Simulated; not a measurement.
# Collinear magnetic orders of CuSO4 (Chalcocyanite), part 2 of 2

A self-consistent run ends on one state, which hangs on the start. Several orders of CuSO4 (Chalcocyanite) are therefore started and their energies compared.

Plane-wave spin-polarised DFT; first run at PBEsol with U = 6 eV on Cu d; each input names its own settings.

So far, largest site moment (μB): step 2 (start 1: ferro ++++) 0.722; step 3 (order 2, typed as antiferro +−+−) 0.709; step 4 (start 3: antiferro ++−−) 0.704; step 5 (order 4, typed as antiferro +−−+) 0.716.

### 6. Start 5: ferri +++−

The shells start from the occupation matrices of the lowest run so far, in the hope that the orders share one orbital state.

input.yaml reads:

```yaml
crystal:
  lattice:
    - [8.409, 0.0, 0.0]
    - [0.0, 6.709, 0.0]
    - [0.0, 0.0, 4.833]
  atoms:
    - { symbol: Cu, position: [0.0, 0.0, 0.0], spin: 1.0 }
    - { symbol: Cu, position: [0.5, 0.0, 0.5], spin: 1.0 }
    - { symbol: Cu, position: [0.5, 0.5, 0.5], spin: 1.0 }
    - { symbol: Cu, position: [0.0, 0.5, 0.0], spin: -1.0 }
    - { symbol: S, position: [0.18363, 0.25, 0.44979] }
    - { symbol: S, position: [0.31637, 0.75, 0.94979] }
    - { symbol: S, position: [0.68363, 0.25, 0.05021] }
    - { symbol: S, position: [0.81637, 0.75, 0.55021] }
    - { symbol: O, position: [0.1293, 0.25, 0.7353] }
    - { symbol: O, position: [0.3707, 0.75, 0.2353] }
    - { symbol: O, position: [0.6293, 0.25, 0.7647] }
    - { symbol: O, position: [0.8707, 0.75, 0.2647] }
    - { symbol: O, position: [0.3646, 0.25, 0.4385] }
    - { symbol: O, position: [0.1354, 0.75, 0.9385] }
    - { symbol: O, position: [0.8646, 0.25, 0.0615] }
    - { symbol: O, position: [0.6354, 0.75, 0.5615] }
    - { symbol: O, position: [0.1328, 0.0674, 0.3083] }
    - { symbol: O, position: [0.3672, 0.9326, 0.8083] }
    - { symbol: O, position: [0.6328, 0.4326, 0.1917] }
    - { symbol: O, position: [0.8672, 0.5674, 0.6917] }
    - { symbol: O, position: [0.8672, 0.9326, 0.6917] }
    - { symbol: O, position: [0.6328, 0.0674, 0.1917] }
    - { symbol: O, position: [0.3672, 0.5674, 0.8083] }
    - { symbol: O, position: [0.1328, 0.4326, 0.3083] }
magnetization:
  spin_polarized: true
kpoints:
  mp_grid: { grid: [4, 4, 6] }
hamiltonian:
  xc: pbesol
  hubbard:
    occupation_matrices:
      a0_more:
        matrix:
          - [0.9951, 0.0027, 0.0007, -0.0009, -0.0013]
          - [0.0027, 0.9911, -0.0023, 0.0016, 0.0004]
          - [0.0007, -0.0023, 0.9951, -0.0001, -0.0009]
          - [-0.0009, 0.0016, -0.0001, 0.9964, -0.001]
          - [-0.0013, 0.0004, -0.0009, -0.001, 0.9942]
      a0_less:
        matrix:
          - [0.8436, 0.1862, 0.0677, -0.0839, -0.186]
          - [0.1862, 0.77, -0.0833, 0.1018, 0.223]
          - [0.0677, -0.0833, 0.966, 0.0364, 0.0807]
          - [-0.0839, 0.1018, 0.0364, 0.9516, -0.102]
          - [-0.186, 0.223, 0.0807, -0.102, 0.7705]
      a1_more:
        matrix:
          - [0.9951, -0.0027, -0.0007, -0.0009, -0.0013]
          - [-0.0027, 0.9911, -0.0023, -0.0016, -0.0004]
          - [-0.0007, -0.0023, 0.9951, 0.0001, 0.0009]
          - [-0.0009, -0.0016, 0.0001, 0.9964, -0.001]
          - [-0.0013, -0.0004, 0.0009, -0.001, 0.9942]
      a1_less:
        matrix:
          - [0.8436, -0.1862, -0.0677, -0.0839, -0.186]
          - [-0.1862, 0.77, -0.0833, -0.1018, -0.223]
          - [-0.0677, -0.0833, 0.966, -0.0364, -0.0807]
          - [-0.0839, -0.1018, -0.0364, 0.9516, -0.102]
          - [-0.186, -0.223, -0.0807, -0.102, 0.7705]
      a2_more:
        matrix:
          - [0.9951, -0.0027, 0.0007, -0.0009, 0.0013]
          - [-0.0027, 0.9911, 0.0023, -0.0016, 0.0004]
          - [0.0007, 0.0023, 0.9951, -0.0001, 0.0009]
          - [-0.0009, -0.0016, -0.0001, 0.9964, 0.001]
          - [0.0013, 0.0004, 0.0009, 0.001, 0.9942]
      a2_less:
        matrix:
          - [0.8436, -0.1862, 0.0677, -0.0839, 0.186]
          - [-0.1862, 0.7699, 0.0833, -0.1018, 0.223]
          - [0.0677, 0.0833, 0.966, 0.0364, -0.0807]
          - [-0.0839, -0.1018, 0.0364, 0.9516, 0.102]
          - [0.186, 0.223, -0.0807, 0.102, 0.7705]
      a3_more:
        matrix:
          - [0.9951, 0.0027, -0.0007, -0.0009, 0.0013]
          - [0.0027, 0.9911, 0.0023, 0.0016, -0.0004]
          - [-0.0007, 0.0023, 0.9951, 0.0001, -0.0009]
          - [-0.0009, 0.0016, 0.0001, 0.9964, 0.001]
          - [0.0013, -0.0004, -0.0009, 0.001, 0.9942]
      a3_less:
        matrix:
          - [0.8436, 0.1862, -0.0677, -0.0839, 0.186]
          - [0.1862, 0.7699, 0.0833, 0.1018, -0.223]
          - [-0.0677, 0.0833, 0.966, -0.0364, 0.0807]
          - [-0.0839, 0.1018, -0.0364, 0.9516, 0.102]
          - [0.186, -0.223, 0.0807, 0.102, 0.7705]
    sites:
      - { site: 0, l: d, u_eff: 6.0, starting_ns: [{ spin: up, occupation_matrix: a0_more }, { spin: down, occupation_matrix: a0_less }] }
      - { site: 1, l: d, u_eff: 6.0, starting_ns: [{ spin: up, occupation_matrix: a1_more }, { spin: down, occupation_matrix: a1_less }] }
      - { site: 2, l: d, u_eff: 6.0, starting_ns: [{ spin: up, occupation_matrix: a2_more }, { spin: down, occupation_matrix: a2_less }] }
      - { site: 3, l: d, u_eff: 6.0, starting_ns: [{ spin: up, occupation_matrix: a3_less }, { spin: down, occupation_matrix: a3_more }] }
    projectors: ortho-atomic
scf:
  occupations: { method: fermi_dirac, width: 0.1 }
  lower_state_search: "off"
checkpoint:
  write: ground.run
  compress: false
  write_wavefunctions: false
  write_every: 100000
```

Launch:

```console
$ dft run input.yaml --threads 32 --pin off --max-ram 92160MiB --backend cuda --events-out ev --progress --plain --runs-dir out --max-vram 78GiB
```

Elapsed: 4.7 s, on 1 × NVIDIA GB200 with 32 threads of Arm Neoverse V2, shared host; peak memory 1.5 GiB.

The run ends ferrimagnetic, with moments up to 0.721 μB, 1.59 meV an atom below the first run in free energy.

### 7. Order 6, typed as antiferro +−+−

The same order again, its shells started from the orbital state of the lowest run.

input.yaml: that of step 6 with these lines changed.

```diff
@@ -7,3 +7,3 @@
     - { symbol: Cu, position: [0.0, 0.0, 0.0], spin: 1.0 }
-    - { symbol: Cu, position: [0.5, 0.0, 0.5], spin: 1.0 }
+    - { symbol: Cu, position: [0.5, 0.0, 0.5], spin: -1.0 }
     - { symbol: Cu, position: [0.5, 0.5, 0.5], spin: 1.0 }
@@ -96,3 +96,3 @@
       - { site: 0, l: d, u_eff: 6.0, starting_ns: [{ spin: up, occupation_matrix: a0_more }, { spin: down, occupation_matrix: a0_less }] }
-      - { site: 1, l: d, u_eff: 6.0, starting_ns: [{ spin: up, occupation_matrix: a1_more }, { spin: down, occupation_matrix: a1_less }] }
+      - { site: 1, l: d, u_eff: 6.0, starting_ns: [{ spin: up, occupation_matrix: a1_less }, { spin: down, occupation_matrix: a1_more }] }
       - { site: 2, l: d, u_eff: 6.0, starting_ns: [{ spin: up, occupation_matrix: a2_more }, { spin: down, occupation_matrix: a2_less }] }
```

Run time: 5 s. Hardware: 1 × NVIDIA GB200 with 32 threads; peak memory 1.5 GiB.

The run ends antiferromagnetic, with moments up to 0.709 μB, 1.81 meV an atom below the first run in free energy.

It ends on the same state as the earlier run of this order.

### 8. Start 7: ferro ++++

An open shell under U can end in several orbital states, so this order is run again from the occupation matrices of the lowest run so far.

input.yaml: that of step 7 with these lines changed.

```diff
@@ -7,5 +7,5 @@
     - { symbol: Cu, position: [0.0, 0.0, 0.0], spin: 1.0 }
-    - { symbol: Cu, position: [0.5, 0.0, 0.5], spin: -1.0 }
+    - { symbol: Cu, position: [0.5, 0.0, 0.5], spin: 1.0 }
     - { symbol: Cu, position: [0.5, 0.5, 0.5], spin: 1.0 }
-    - { symbol: Cu, position: [0.0, 0.5, 0.0], spin: -1.0 }
+    - { symbol: Cu, position: [0.0, 0.5, 0.0], spin: 1.0 }
     - { symbol: S, position: [0.18363, 0.25, 0.44979] }
@@ -96,5 +96,5 @@
       - { site: 0, l: d, u_eff: 6.0, starting_ns: [{ spin: up, occupation_matrix: a0_more }, { spin: down, occupation_matrix: a0_less }] }
-      - { site: 1, l: d, u_eff: 6.0, starting_ns: [{ spin: up, occupation_matrix: a1_less }, { spin: down, occupation_matrix: a1_more }] }
+      - { site: 1, l: d, u_eff: 6.0, starting_ns: [{ spin: up, occupation_matrix: a1_more }, { spin: down, occupation_matrix: a1_less }] }
       - { site: 2, l: d, u_eff: 6.0, starting_ns: [{ spin: up, occupation_matrix: a2_more }, { spin: down, occupation_matrix: a2_less }] }
-      - { site: 3, l: d, u_eff: 6.0, starting_ns: [{ spin: up, occupation_matrix: a3_less }, { spin: down, occupation_matrix: a3_more }] }
+      - { site: 3, l: d, u_eff: 6.0, starting_ns: [{ spin: up, occupation_matrix: a3_more }, { spin: down, occupation_matrix: a3_less }] }
     projectors: ortho-atomic
```

It took 4.1 s on 1 × NVIDIA GB200 with 32 threads; peak memory 1.5 GiB; 55 s of CPU time.

The run ends ferromagnetic, with moments up to 0.722 μB.

It ends on the same state as the earlier run of this order.

### 9. Ranking

Lowest of the starts tried; no proof of the ground state. Ranking, by row:

| typed order | final state | order kept | energy over the lowest (meV an atom) | energy (meV a magnetic atom) | largest moment (μB) | net moment (μB a cell) | atoms |
| --- | --- | --- | --- | --- | --- | --- | --- |
| antiferro ++-- | antiferromagnetic | yes | 0 | 0 | 0.704 | 0 | 24 |
| antiferro +-+- | antiferromagnetic | yes | 1.189 | 7.136 | 0.709 | 0 | 24 |
| ferri +++- | ferrimagnetic | yes | 1.406 | 8.437 | 0.721 | 1.999 | 24 |
| antiferro +--+ | antiferromagnetic | yes | 1.481 | 8.887 | 0.716 | 0 | 24 |
| ferro ++++ | ferromagnetic | yes | 3 | 18 | 0.722 | 3.998 | 24 |

### 10. Do the couplings give these energies?

Couplings from a run on the lowest state (constrained moments), for some of the shells:

| pair | distance (Å) | mean J (meV) | range within the shell (meV) |
| --- | --- | --- | --- |
| Cu–Cu | 3.35 | -2.41 | 0 |
| Cu–Cu | 4.83 | 0.0218 | 0 |
| Cu–Cu | 4.85 | -0.0700 | 0 |
| Cu–Cu | 5.88 | 0.0465 | 0 |
| Cu–Cu | 5.90 | -0.473 | 0.95 |
| Cu–Cu | 6.71 | 0.0374 | 0 |
| Cu–Cu | 8.27 | -0.00370 | 0.0054 |
| Cu–Cu | 8.28 | -0.00498 | 0.023 |

With E = −Σ J e·e over ordered pairs, summed pair by pair out to 9.67 Å, the orders cost (meV a magnetic atom):

| typed order | self-consistent | from the couplings |
| --- | --- | --- |
| antiferro ++-- | 0.0 | 0.0 |
| antiferro +-+- | 7.1 | 6.9 |
| ferri +++- | 8.4 | 8.1 |
| antiferro +--+ | 8.9 | 8.6 |
| ferro ++++ | 18.0 | 16.8 |

### 11. Summary of results

* lowest state found: antiferromagnetic (typed antiferro ++−−)
* largest site moment in that state: 0.704 μB
* net moment a cell in that state: 0 μB
* next state: antiferromagnetic, 7.14 meV a magnetic atom higher

In words: Of the runs that finished, the antiferromagnetic state from the start «antiferro ++−−» lies lowest, with moments up to 0.704 μB, 7.1 meV a magnetic atom below the next, another antiferromagnetic state. The moments on Cu change by no more than 3 % between the orders, so they keep their size. The couplings rank the orders as the self-consistent runs do; the largest miss is 1.19 meV, on an order at 18.0 meV.

**Limits.** Only the starts of this study were tried, which is no proof of the ground state: further patterns and wavevectors are not in the ranking. The cell is a database entry; whether it is the phase that this substance takes at low temperature was not checked, so the results belong to this structure alone. The program's own search for lower states was off in the run that this rests on.

[Logs and program files are shortened in this print: banners, set-up blocks, solver, clock and traceback lines can be left out without a mark of their own.]

[Logs are printed without paths, hosts, clocks, repeated set-up lines and the standing remarks that a program may print on its own settings, such as how far it seeks lower states.]

[Hosts, paths, dates, database ids (printed as entryN), source tags and the programs' standing remarks are cut or masked in the printed files.]

[Where a cell is said to come from a database of computed structures, the database is the Materials Project.]
